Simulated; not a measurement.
# The substitutional impurity Cl_Br in Na3BrO (Pm-3m) at charge −1

Aim: the structure, spin and electronic states of Cl_Br in Na3BrO (Pm-3m) with charge −1. The model is a cell of 60 host atoms with 1 Br taken out and 1 Cl put in.

Method: plane-wave PAW DFT, PBEsol; relaxation and single points of a defect supercell at fixed charge in a uniform background.

## Step 1: The starting structure

The cell holds 60 atoms: 36 Na, 11 Br, 12 O and 1 Cl. Cell: a = 10.156 Å, b = 12.847 Å, c = 9.084 Å, α = 90.0°, β = 90.0°, γ = 108.4°. It derives from Na3BrO (space group Pm-3m). Nearest the centre at fractional (0.667, 0.667, 0.500): Cl57 at 0.00 Å, Na36 at 3.21 Å, Na51 at 3.21 Å, Na52 at 3.21 Å, Na32 at 3.21 Å, Na24 at 3.21 Å, Na33 at 3.21 Å, Na48 at 3.21 Å. The cell carries charge −1.

As a file:

```xyz
60
Lattice="9.0841 4.5420 0.0000 -9.0841 9.0841 0.0000 0.0000 0.0000 9.0841" Properties=species:S:1:pos:R:3 pbc="T T T"
Na    0.0000    2.2710    2.2710
Na    4.5420    2.2710    2.2710
Na    4.5420    6.8130    2.2710
Na   -2.2710    4.5420    2.2710
Na    2.2710    4.5420    2.2710
Na    6.8130    4.5420    2.2710
Na   -2.2710    2.2710    0.0000
Na    2.2710    2.2710    0.0000
Na    2.2710    6.8130    0.0000
Br    0.0000    0.0000    0.0000
Br    0.0000    4.5420    0.0000
Br    4.5420    4.5420    0.0000
O    -2.2710    2.2710    2.2710
O     2.2710    2.2710    2.2710
O     2.2710    6.8130    2.2710
Na    0.0000    2.2710    6.8130
Na    4.5420    2.2710    6.8130
Na    4.5420    6.8130    6.8130
Na   -2.2710    4.5420    6.8130
Na    2.2710    4.5420    6.8130
Na    6.8130    4.5420    6.8130
Na   -2.2710    2.2710    4.5420
Na    2.2710    2.2710    4.5420
Na    2.2710    6.8130    4.5420
Br    0.0000    0.0000    4.5420
Br    0.0000    4.5420    4.5420
Br    4.5420    4.5420    4.5420
O    -2.2710    2.2710    6.8130
O     2.2710    2.2710    6.8130
O     2.2710    6.8130    6.8130
Na   -4.5420    6.8130    2.2710
Na    0.0000    6.8130    2.2710
Na    0.0000   11.3551    2.2710
Na   -6.8130    9.0841    2.2710
Na   -2.2710    9.0841    2.2710
Na    2.2710    9.0841    2.2710
Na   -6.8130    6.8130    0.0000
Na   -2.2710    6.8130    0.0000
Na   -2.2710   11.3551    0.0000
Br   -4.5420    4.5420    0.0000
Br   -4.5420    9.0841    0.0000
Br    0.0000    9.0841    0.0000
O    -6.8130    6.8130    2.2710
O    -2.2710    6.8130    2.2710
O    -2.2710   11.3551    2.2710
Na   -4.5420    6.8130    6.8130
Na    0.0000    6.8130    6.8130
Na    0.0000   11.3551    6.8130
Na   -6.8130    9.0841    6.8130
Na   -2.2710    9.0841    6.8130
Na    2.2710    9.0841    6.8130
Na   -6.8130    6.8130    4.5420
Na   -2.2710    6.8130    4.5420
Na   -2.2710   11.3551    4.5420
Br   -4.5420    4.5420    4.5420
Br   -4.5420    9.0841    4.5420
Cl    0.0000    9.0841    4.5420
O    -6.8130    6.8130    6.8130
O    -2.2710    6.8130    6.8130
O    -2.2710   11.3551    6.8130
```

The host's dielectric constants go in as inputs: 3.26 for the electrons alone, 9.40 with the ions, from a response run on this crystal (DFPT, PBEsol) at that run's own cell.

The cell's shortest repeat is 9.1 Å.

Spin is on, and the cell's moment is fixed at 1 μB.

## Step 2: Relaxing the atoms, PBEsol

Each atom starts 0.05 Å or so off its site in a random direction: a symmetric start keeps its symmetry, and would miss off-centre moves and Jahn–Teller distortions. Forces are taken at one point at (¼, ¼, ¼). The cell holds 1 electron more than the neutral one, with a uniform background that keeps it neutral on the whole. The electron count is odd, so at least one spin is unpaired; this run locks the moment at 1 μB.

qm1_M1.relax/input.yaml

```yaml
crystal:
  lattice:
    - [9.08406599, 4.54203299, 0.0]
    - [-4.54203299, 4.54203299, 0.0]
    - [0.0, 0.0, 4.54203299]
  atoms:
    - { symbol: Na, position: [0.16666667, 0.33333333, 0.5] }
    - { symbol: Na, position: [0.5, 0.0, 0.5] }
    - { symbol: Na, position: [0.83333333, 0.66666667, 0.5] }
    - { symbol: Na, position: [0.16666667, 0.83333333, 0.5] }
    - { symbol: Na, position: [0.5, 0.5, 0.5] }
    - { symbol: Na, position: [0.83333333, 0.16666667, 0.5] }
    - { symbol: Na, position: [0.0, 0.5, 0.0] }
    - { symbol: Na, position: [0.33333333, 0.16666667, 0.0] }
    - { symbol: Na, position: [0.66666667, 0.83333333, 0.0] }
    - { symbol: Br, position: [0.0, 0.0, 0.0] }
    - { symbol: Br, position: [0.33333333, 0.66666667, 0.0] }
    - { symbol: Br, position: [0.66666667, 0.33333333, 0.0] }
    - { symbol: O, position: [0.0, 0.5, 0.5] }
    - { symbol: O, position: [0.33333333, 0.16666667, 0.5] }
    - { symbol: O, position: [0.66666667, 0.83333333, 0.5] }
  supercell: [1, 2, 2]
  defects: [{ substitution: { at: 56, symbol: Cl } }]
total_charge: -1
basis:
  ecutwfc: 420
  xc_grid: 2
hamiltonian:
  xc: pbesol
kpoints:
  mp_grid: { grid: [1, 1, 1], shift: [0.25, 0.25, 0.25] }
magnetization:
  spin_polarized: true
  initial_magnetization: 1
  spin_locking: { lock_magnetization: hard }
scf:
  occupations: { method: fixed }
  max_iter: 60
output:
  forces: true
  charged_corrections: { epsilon: 3.26, static_epsilon: 9.4 }
relax:
  f_tol: 0.02
  max_steps: 80
  random_displacement: { amplitude: 0.05, seed: 3609 }
checkpoint:
  write: "../qm1_M1.relax.run"
  compress: false
  write_wavefunctions: true
  write_every: 100000
```

Started as:

```
> dft run input.yaml --threads 4 --pin off --max-ram 7536MiB --backend cpu --events-out ev --progress --plain --runs-dir out
```

Numbers of over 12 decimals in the logs are rounded to 6 here.

The log of the run:

```text
[... repeated set-up lines and file paths are left out, and long positions are rounded to six places ...]
Engine: dft, aarch64-unknown-linux-gnu
Pseudopotentials: kind: paw
Pseudopotential: Na, paw, valence charge 9, recommended cutoff 420 eV (normal), Na.paw
Pseudopotential: Br, paw, valence charge 7, recommended cutoff 420 eV (normal), Br.paw
Pseudopotential: O, paw, valence charge 6, recommended cutoff 420 eV (normal), O.paw
Pseudopotential: Cl, paw, valence charge 7, recommended cutoff 420 eV (normal), Cl.paw
Functional definition: PBEsol
  exchange = pbesol_x
  correlation = pbesol_c
Crystal: 60 atoms, lattice volume = 1124.429 Å³
Basis set: ecut = 420 eV, 22007 PW (Γ), exchange–correlation on 144×180×128 points (8 copies of the dense FFT grid, shifted against one another)
Bands: 301, of which v1, the nominal top of the filled ones, is band 241 counted from 1 (240 counted from 0)
Symmetry: 1 space group operations
k-points: 1
Non-local potential: Na, projectors of the file, l = 0: 3, l = 1: 2, l = 2: 1
Non-local potential: Br, projectors of the file, l = 0: 2, l = 1: 2, l = 2: 2
Non-local potential: O, projectors of the file, l = 0: 2, l = 1: 2, l = 2: 1
Non-local potential: Cl, projectors of the file, l = 0: 2, l = 1: 2, l = 2: 2
PAW form: soft (Blöchl's): semilocal exchange-correlation on the pseudo side does not see the compensation charge
PAW frozen core: Na, regenerated for the run's functional, and the local potential with it (the file was generated under x = pbe(κ = 0.804, μ = 0.219515), c = pbe(β = 0.066725))
PAW frozen core: Br, regenerated for the run's functional, and the local potential with it (the file was generated under x = pbe(κ = 0.804, μ = 0.219515), c = pbe(β = 0.066725))
PAW frozen core: O, regenerated for the run's functional, and the local potential with it (the file was generated under x = pbe(κ = 0.804, μ = 0.219515), c = pbe(β = 0.066725))
PAW frozen core: Cl, regenerated for the run's functional, and the local potential with it (the file was generated under x = pbe(κ = 0.804, μ = 0.219515), c = pbe(β = 0.066725))
PAW one-centre angular grid: Na, 110 points (default); XC on 64 Gauss nodes
PAW one-centre angular grid: Br, 110 points (default); XC on 64 Gauss nodes
PAW one-centre angular grid: O, 110 points (default); XC on 64 Gauss nodes
PAW one-centre angular grid: Cl, 110 points (default); XC on 64 Gauss nodes
Initial density: superposition of atomic densities (chi_scale 0.1, normalization cell, long waves kept (reshape's long-wave potential 0.10 eV rms))
Starting moments: Σ|m| = 1 μB on 60 of 60 sites
Initial wavefunctions: pseudopotential atomic-orbital guess
Functional: x = pbesol(κ = 0.804, μ = 0.123457), c = pbesol(β = 0.046)
SCF iter   1: F=—  HF=-91097.539192 eV  |F-HF|=—  |Δ(HF+E_count)|=         —  Δρ=3.62e-2 (↑3.42e-2 ↓3.62e-2)  dr2=6.48e1  dr2_m=1.76e-2  M=1.000 μB ∫|m|=1.000 μB  β_m=0.30  ethr=3.10e-3  ⟨swp⟩=5.0  Hψ=1984  notcnv=0  defer=114
preconditioner: auto → Resta (q_TF=auto, 2.368 Å⁻¹)  ε∞=4.2  [insulator: Δε(μ)=0.612 eV  Ē_g=7.465 eV  n_scr=252 (ndim 8)  ℏωp=13.3 eV  f_vac=0.000  ε∞_Penn≈4.2]
spin=Collinear: Resta preconditioning applied to the charge; magnetization (m = ρ↑ − ρ↓) channel mixes plain (no charge-response kernel on spin).
SCF iter   2: F=—  HF=-91082.011657 eV  |F-HF|=—  |Δ(HF+E_count)|=    1.55e1  Δρ=2.13e-2 (↑1.99e-2 ↓2.13e-2)  dr2=2.81e1  dr2_m=9.00e-3  M=1.000 μB ∫|m|=1.001 μB  β_m=0.53  ethr=3.10e-3  ⟨swp⟩=3.0  Hψ=1134  notcnv=0  defer=112
SCF iter   3: F=—  HF=-91071.009372 eV  |F-HF|=—  |Δ(HF+E_count)|=    1.10e1  Δρ=6.99e-3 (↑6.92e-3 ↓6.99e-3)  dr2=2.94e0  dr2_m=5.89e-4  M=1.000 μB ∫|m|=1.014 μB  β_m=0.63  ethr=3.10e-3  ⟨swp⟩=3.0  Hψ=914  notcnv=0  defer=117
SCF iter   4: F=—  HF=-91070.051069 eV  |F-HF|=—  |Δ(HF+E_count)|=   9.58e-1  Δρ=4.06e-3 (↑3.94e-3 ↓4.06e-3)  dr2=1.16e0  dr2_m=6.31e-5  M=1.000 μB ∫|m|=1.025 μB  β_m=0.63  ethr=6.11e-4  ⟨swp⟩=2.0  Hψ=840  notcnv=0  defer=113
SCF iter   5: F=—  HF=-91069.801906 eV  |F-HF|=—  |Δ(HF+E_count)|=   2.49e-1  Δρ=1.22e-3 (↑1.20e-3 ↓1.22e-3)  dr2=6.60e-2  dr2_m=3.46e-5  M=1.000 μB ∫|m|=1.035 μB  β_m=0.76  ethr=2.42e-4  ⟨swp⟩=2.0  Hψ=659  notcnv=0  defer=117
SCF iter   6: F=—  HF=-91069.818444 eV  |F-HF|=—  |Δ(HF+E_count)|=   1.65e-2  Δρ=4.01e-4 (↑3.92e-4 ↓4.01e-4)  dr2=6.75e-3  dr2_m=1.03e-6  M=1.000 μB ∫|m|=1.035 μB  β_m=0.77  ethr=1.37e-5  ⟨swp⟩=2.0  Hψ=819  notcnv=0  defer=117
SCF iter   7: F=—  HF=-91069.821740 eV  |F-HF|=—  |Δ(HF+E_count)|=   3.30e-3  Δρ=2.22e-4 (↑2.22e-4 ↓2.22e-4)  dr2=2.10e-3  dr2_m=8.10e-8  M=1.000 μB ∫|m|=1.036 μB  β_m=0.70  ethr=1.40e-6  ⟨swp⟩=2.0  Hψ=667  notcnv=0  defer=117
SCF iter   8: F=—  HF=-91069.821784 eV  |F-HF|=—  |Δ(HF+E_count)|=   4.43e-5  Δρ=9.92e-5 (↑9.84e-5 ↓9.92e-5)  dr2=4.07e-4  dr2_m=4.38e-8  M=1.000 μB ∫|m|=1.036 μB  β_m=0.66  ethr=4.37e-7  ⟨swp⟩=2.0  Hψ=661  notcnv=0  defer=117
SCF iter   9: F=—  HF=-91069.821857 eV  |F-HF|=—  |Δ(HF+E_count)|=   7.27e-5  Δρ=2.70e-5 (↑2.64e-5 ↓2.70e-5)  dr2=3.34e-5  dr2_m=9.92e-9  M=1.000 μB ∫|m|=1.036 μB  β_m=0.83  ethr=8.46e-8  ⟨swp⟩=2.0  Hψ=661  notcnv=0  defer=117
SCF iter  10: F=-91069.821882 eV  HF=-91069.821884 eV  |F-HF|=1.86e-6  |Δ(HF+E_count)|=   2.74e-5  Δρ=9.03e-6 (↑8.99e-6 ↓9.03e-6)  dr2=3.62e-6  dr2_m=2.81e-10  M=1.000 μB ∫|m|=1.036 μB  ethr=2.08e-9  ⟨swp⟩=4.0  Hψ=1409  notcnv=0
SCF 1 converged in 10 iterations: F = -91069.821882 eV  dr2 = 3.62e-6
  greatest PAW one-centre occupation: 0.999 electrons in one spin orbital (limit 2), on the Na atom at site 3 (counted from 0), in its partial waves of l = 0
relax step   1: F+E_penalty+E_count = -91069.82188248 eV  Δ(F+E_penalty+E_count) = +0.000e0 eV  max|allowed force component| = 4.892e-1 eV/Å  Δτ_max = 0.0000 Å  (10 SCF iters, dr2 threshold 1.00e-5 eV, accepted)
[... the SCF cycles and remarks between the steps are left out from here to the last step ...]
relax step   2: F+E_penalty+E_count = -91069.99666908 eV  Δ(F+E_penalty+E_count) = -1.748e-1 eV  max|allowed force component| = 3.077e-1 eV/Å  Δτ_max = 0.0545 Å  (6 SCF iters, dr2 threshold 1.50e-5 eV, accepted)
relax step   3: F+E_penalty+E_count = -91070.07112623 eV  Δ(F+E_penalty+E_count) = -7.446e-2 eV  max|allowed force component| = 4.749e-3 eV/Å  Δτ_max = 0.0477 Å  (6 SCF iters, dr2 threshold 5.92e-6 eV, accepted)
iter 1 solved again at ethr=9.16e-10 eV; its pass at ethr=3.10e-3 eV (dr2=4.41e-6 eV) is discarded
SCF iter   1: F=—  HF=-91070.071129 eV  |F-HF|=—  |Δ(HF+E_count)|=         —  Δρ=1.03e-5 (↑1.02e-5 ↓1.03e-5)  dr2=4.39e-6  dr2_m=1.24e-9  M=1.000 μB ∫|m|=1.035 μB  β_m=0.30  ethr=9.16e-10  ⟨swp⟩=1.0  Hψ=1525  notcnv=0  defer=110
SCF iter   2: F=—  HF=-91070.071128 eV  |F-HF|=—  |Δ(HF+E_count)|=   4.27e-7  Δρ=3.41e-6 (↑3.31e-6 ↓3.41e-6)  dr2=5.96e-7  dr2_m=6.61e-10  M=1.000 μB ∫|m|=1.035 μB  β_m=0.34  ethr=9.13e-10  ⟨swp⟩=2.0  Hψ=661  notcnv=0  defer=110
SCF iter   3: F=—  HF=-91070.071129 eV  |F-HF|=—  |Δ(HF+E_count)|=   2.34e-7  Δρ=2.28e-6 (↑2.22e-6 ↓2.28e-6)  dr2=3.14e-7  dr2_m=2.88e-10  M=1.000 μB ∫|m|=1.035 μB  β_m=0.67  ethr=2.08e-11  ⟨swp⟩=3.0  Hψ=1260  notcnv=0
SCF iter   4: F=-91070.071129 eV  HF=-91070.071129 eV  |F-HF|=4.28e-9  |Δ(HF+E_count)|=   2.78e-7  Δρ=4.81e-7 (↑4.67e-7 ↓4.81e-7)  dr2=1.05e-8  dr2_m=1.14e-11  M=1.000 μB ∫|m|=1.035 μB  ethr=2.08e-11  ⟨swp⟩=2.0  Hψ=1606  notcnv=0
SCF 4 converged in 4 iterations: F = -91070.071129 eV  dr2 = 1.05e-8
relax step   4: F+E_penalty+E_count = -91070.07112887 eV  Δ(F+E_penalty+E_count) = -2.642e-6 eV  max|allowed force component| = 4.992e-3 eV/Å  Δτ_max = 0.0000 Å  (4 SCF iters, accepted)
NSCF: frozen V_eff on 1 k-points
the band table was solved once a step of the walk had ended and its energy, with any forces and stress, was formed, with the checks that follow a solve (2508 applications of the Hamiltonian). They found nothing against the state; [...]
SCF converged after 4 iterations
Magnetization: 1.0000 μB (241.0000 up, 240.0000 down)
Absolute magnetization: 1.0390 μB (∫|ρ↑−ρ↓|, with the PAW one-centre terms)
Spin contamination: 0.0005 ħ² per cell (⟨S²⟩ above its minimum at these occupations)
Per-site moments (μB) at R_I (Å): [(0.00244968, 0.936848), (0.00244818, 0.937296), (0.00249609, 0.937652), [... 57 left out ...]
Free energy (F): -91070.071129 eV
Harris-Foulkes:  -91070.071129 eV  (|F-HF|=4.28e-9)
Internal energy: -91070.071129 eV  (E = F + TS)
E sigma→0 (E₀):  -91070.071129 eV
Fermi energy:    6.159364 (↑ 6.159364, ↓ 3.392839) eV
--- Per-component energies (eV) ---
  E_band       = -7614.555596
  E_kinetic    = 8098.662372
  E_local      = -53886.897490  (includes V_loc(G=0)·N_el)
  E_nonlocal   = 5567.446630
  E_hartree    = 19382.278598
  E_xc         = -5271.836780
  E_vxc        = -4215.978312  (∫ρ·V_xc dr)
  E_paw        = -35816.676766  (= ΣΔE_a)
  E_vpaw       = -1942.376732  (= ΣTr[D̂ρ^β])
  E_aug_tail   = 0.028506  (compensation charges beyond the density's cutoff)
  E_ewald      = -29146.562035
  E_core_change = 3.485836  (= ΣΔE_core)
  E_smearing   = -0.000000  (= −TS)
  E_closure    = -0.000000  (closes the sum)
  E_deformation_potential = -11.360831  (in the stress; not in F)
  Σ components = -91070.071129   (vs F -91070.071129, Δ=0.00e0)
--- Forces (eV/Å), atoms counted from 1 ---
  atom   1  Na    -0.00166934    -0.00063277    -0.00083287
  atom   2  Na     0.00302073    -0.00177866    -0.00015048
  [... 21 atoms left out ...]
  atom  24  Na     0.00252569    -0.00220889    -0.00017837
  [... 7 atoms left out ...]
  atom  32  Na     0.00094486    -0.00039698    -0.00107700
  atom  33  Na     0.00031735    -0.00037935    -0.00221591
  [... 2 atoms left out ...]
  atom  36  Na    -0.00009340    -0.00090225     0.00192386
  [... 10 atoms left out ...]
  atom  47  Na    -0.00004430    -0.00133335    -0.00052058
  atom  48  Na    -0.00115639     0.00292056     0.00297837
  [... 2 atoms left out ...]
  atom  51  Na     0.00243146     0.00027250     0.00066662
  atom  52  Na    -0.00437935     0.00017636     0.00220359
  [... 1 atom left out ...]
  atom  54  Na     0.00131384    -0.00027656     0.00176245
  [... 2 atoms left out ...]
  atom  57  Cl     0.00357095     0.00148241    -0.00116947
  [... 3 atoms left out ...]
  max |Σ_I F_I| component: 1.59e-4 eV/Å
--- Charged-cell corrections in eV (Makov–Payne, q = -1.000 e, ε = 9.400) ---
  F (periodic)     = -91070.071129  (uncorrected; the corrections below are reported, never added to it)
  E_corr1          = +0.204511  (monopole, q²α_M/2εL)
  F Makov-Payne    = -91069.866617  (F + E_corr1; no measured alignment; for a localised charge, not one spread in a band: unchecked)
  no potential alignment in this run, which stands beside a crystal: run the host's input off dft write-host-input, and read the two finished runs by dft place-levels (neither reads a slab, a wire or a sheet, whose cell leaves a vacuum)
--- Band table (eV) ---
  k-point 0 ↑: bands = ["-46.4603", "-46.4594", "-46.4566", "-46.4559", [... 293 left out ...] "11.0505", "11.1253", "11.1350", "11.1600"]
  k-point 0 ↓: bands = ["-46.4578", "-46.4569", "-46.4541", "-46.4533", [... 293 left out ...] "11.1318", "11.1901", "11.1931", "11.2158"]
--- Relaxed structure (4 steps of the walk, 4 accepted, 0 SCFs on fresh bases) ---
  F+E_penalty+E_count = -91070.07112887 eV   max|allowed force component| = 4.992e-3 eV/Å
  atoms:
    - { symbol: Na, position: [0.166249, 0.166820, 0.250376] }
    - { symbol: Na, position: [0.499771, 0.000194, 0.250521] }
    [... 21 atoms left out ...]
    - { symbol: Na, position: [0.666320, 0.419161, 0.500744] }
    [... 7 atoms left out ...]
    - { symbol: Na, position: [0.501114, 0.501810, 0.252870] }
    - { symbol: Na, position: [0.831891, 0.832512, 0.253715] }
    [... 2 atoms left out ...]
    - { symbol: Na, position: [0.832018, 0.584272, 0.252554] }
    [... 10 atoms left out ...]
    - { symbol: Na, position: [0.501174, 0.501971, 0.748847] }
    - { symbol: Na, position: [0.831456, 0.832155, 0.747584] }
    [... 2 atoms left out ...]
    - { symbol: Na, position: [0.831787, 0.584365, 0.748629] }
    - { symbol: Na, position: [-0.001816, 0.749445, 0.500675] }
    [... 1 atom left out ...]
    - { symbol: Na, position: [0.666071, 0.915797, 0.500703] }
    [... 2 atoms left out ...]
    - { symbol: Cl, position: [0.665696, 0.667024, 0.501010] }
    [... 3 atoms left out ...]
```

Elapsed: 2 min, on 4 threads of Arm Neoverse V1, shared host; peak memory 3.5 GiB.

Relaxation path:

| step | energy less that of the first step (eV) | largest force component (eV/Å) |
| --- | --- | --- |
| 1 | 0.0000 | 0.4892 |
| 2 | -0.1748 | 0.3077 |
| 3 | -0.2492 | 0.0047 |
| 4 | -0.2492 | 0.0050 |

The atoms that moved most (Å, from the sites as typed, ahead of the random displacement, the mean shift of all atoms taken out):

| atom | dx | dy | dz | length |
| --- | --- | --- | --- | --- |
| Na48 | 0.000 | -0.021 | -0.029 | 0.036 |
| Na33 | 0.000 | -0.016 | 0.027 | 0.031 |
| Na32 | 0.000 | 0.020 | 0.019 | 0.028 |
| Na24 | -0.020 | 0.019 | 0.000 | 0.027 |
| Na47 | -0.001 | 0.021 | -0.017 | 0.027 |
| Na35 | 0.016 | 0.001 | 0.022 | 0.027 |
| Na51 | -0.017 | 0.000 | -0.019 | 0.026 |
| Na53 | 0.017 | 0.019 | 0.001 | 0.026 |

The largest force component ends at 0.0050 eV/Å, within the tolerance of 0.02 eV/Å. The energy fell by 0.25 eV, counted from the randomly displaced start.

Neighbours of Cl57 at the end:

| atom | distance (Å) |
| --- | --- |
| Na48 | 3.177 |
| Na53 | 3.180 |
| Na47 | 3.181 |
| Na35 | 3.183 |
| Na32 | 3.184 |
| Na50 | 3.184 |
| Na33 | 3.185 |
| Na24 | 3.186 |
| Na51 | 3.188 |
| Na54 | 3.195 |
| Na36 | 3.196 |
| Na52 | 3.204 |

(Part 1 of 2 ends here.)

[Logs are printed without paths, hosts, clocks, repeated set-up lines and the standing remarks that a program may print on its own settings, such as how far it seeks lower states.]

[Hosts, paths, dates, database ids (printed as entryN), source tags and the programs' standing remarks are cut or masked in the printed files.]

[A defect's name tells the site on which it was built; relaxed atoms can leave that site.]

[For some hosts the program warned that the k-mesh of the response run may be too coarse for force constants and the static dielectric constant; such warnings are not shown here.]
